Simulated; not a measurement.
System: CsSnBr3 (Pm-3m).

```
Cs Sn Br
1.0
     5.83901    0.00000    0.00000
     0.00000    5.83901    0.00000
     0.00000    0.00000    5.83901
Cs Sn Br
1 1 3
Direct
  0.00000 0.00000 0.00000
  0.50000 0.50000 0.50000
  0.50000 0.00000 0.50000
  0.50000 0.50000 0.00000
  0.00000 0.50000 0.50000
```

The cell and positions are those that the Materials Project relaxed with its own functionals (PBE, PBE+U or r2SCAN), kept fixed. Spin-orbit coupling is left out unless a run names it.

Gaps computed with an electronic-structure code without a self-energy: PBE 0.50 eV, HSE06 0.93 eV and HSE06+SOC 0.55 eV.

Q: What gap should G0W0 on PBE give (4×4×4 mesh, 1576 empty bands, screening to 230 eV, hard PAW files)?

About 1.18 eV: on its mesh the run moves the gap from 0.50 eV by +0.68 eV. Among the scalar-relativistic levels given, HSE06 is nearest (−0.25 eV). Bands and cutoff are finite, so the gap is not at the basis limit. The miss can reach some tenths of an eV and take either sign; the mesh is an error of its own. The 4×4×4 mesh is coarse for this cell (its supercell is 23 Å along the shortest edge). The RPA ε∞ on it, from the PBE start, is 23.31; such meshes misread the long-range screening, most where the gap is narrow. This is the ideal cubic cell; many perovskites, halides above all, are cubic only on average, and local tilts or off-centring can widen the gap. The many-body steps are scalar-relativistic: spin-orbit coupling is not in them.

Measured cost of this study's runs, whether or not they are used above (CsSnBr3, 5 atoms, k-mesh 4×4×4), all on 1 × NVIDIA H100 80GB HBM3 (shared by up to 3 runs) with 4 threads of AMD EPYC 7R13 (Zen 3), shared host:

| run | level | cutoff | empty bands | screening cutoff | frequencies | wall time |
| --- | --- | --- | --- | --- | --- | --- |
| SCF and bands | PBE | 420 eV | – | – | – | 22 s |
| SCF and bands | HSE06 | 420 eV | – | – | – | 20 s |
| SCF and bands | HSE06, spin-orbit | 420 eV | – | – | – | 45 s |
| G0W0 | PBE | 680 eV | 1576 | 230 eV | contour deformation | 98 s |

[Paths, hosts, dates, memory and timing lines, banners, echoed tables and standing remarks are left out of the program output.]

[Logs are printed without paths, hosts, clocks, repeated set-up lines and the standing remarks that a program may print on its own settings, such as how far it seeks lower states.]

[Runs of the session that timed out or met a known fault of the program may be left out.]

[Cells called generated may have been cut or substituted from an entry of the Crystallography Open Database or the Materials Project.]

[Hosts, paths, dates, database ids (printed as entryN), source tags and the programs' standing remarks are cut or masked in the printed files.]
